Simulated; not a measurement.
## NaCl: pressure against volume, fitted and tested on a withheld row

The database entry behind the starting cell differs from later determinations by our own check (an axis about 0.4 % short against later determinations), so it need not match the best structure at ambient conditions.

System: NaCl, 1 Na and 1 Cl in the cell, space group Fm-3m. From the study “NaCl (Fm-3m): phonons against volume”.

Method: DFT PBEsol, scalar-relativistic, plane waves, PAW. Settings shared by all rows: cutoff 420 eV, 8×8×8 k-mesh, fixed occupations.

Each row is one run; the cell is scaled evenly and the fractional positions agree within 0.0002.

Results; the value marked ? is withheld (times on 4 threads of Arm Neoverse V1, shared host):

```tsv
volume (Å³/atom)	pressure (GPa)	time
21.315	0.849	0.46 s
21.645	0.407	0.43 s
22.304	?	1.1 s
22.634	-0.711	0.55 s
23.073	-1.123	0.59 s
```

**Question.** What pressure should the row at volume = 22.304 Å³/atom hold? Fit a suitable law to the other rows.

**Law.** The bulk modulus is B = −dP/d ln V, and it changes with volume, so the pressure is fitted as a parabola in u = ln(V/22.304). In symbols, P = c0 + c1 u + c2 u², with pressure in GPa.

**Fit.** Least squares on 4 rows gives c0 = -0.36968, c1 = -24.1903 and c2 = 58.6278.

```tsv
volume (Å³/atom)	u	computed	fit	computed − fit
21.315	-0.045355	0.849	0.8481	0.0009
21.645	-0.029992	0.407	0.4086	-0.0016
22.634	0.014687	-0.711	-0.7123	0.0013
23.073	0.033897	-1.123	-1.1223	-0.0007
```

At V = 22.304, where u = 0, the slope gives B = −dP/d ln V = 24.2 GPa. The fit crosses zero pressure at u = -0.0148, V = 21.98 Å³/atom.

**Prediction.** At volume = 22.304 Å³/atom, u = 0, so the law predicts -0.3697 GPa. The computed value is -0.369 GPa, within one unit of its last digit of the prediction. The row lies between fitted rows, so this is an interpolation.

[Logs are printed without paths, hosts, clocks, repeated set-up lines and the standing remarks that a program may print on its own settings, such as how far it seeks lower states.]

[Hosts, paths, dates, database ids (printed as entryN), source tags and the programs' standing remarks are cut or masked in the printed files.]

[A step with changed settings may run another functional than the one named; its input shows which.]
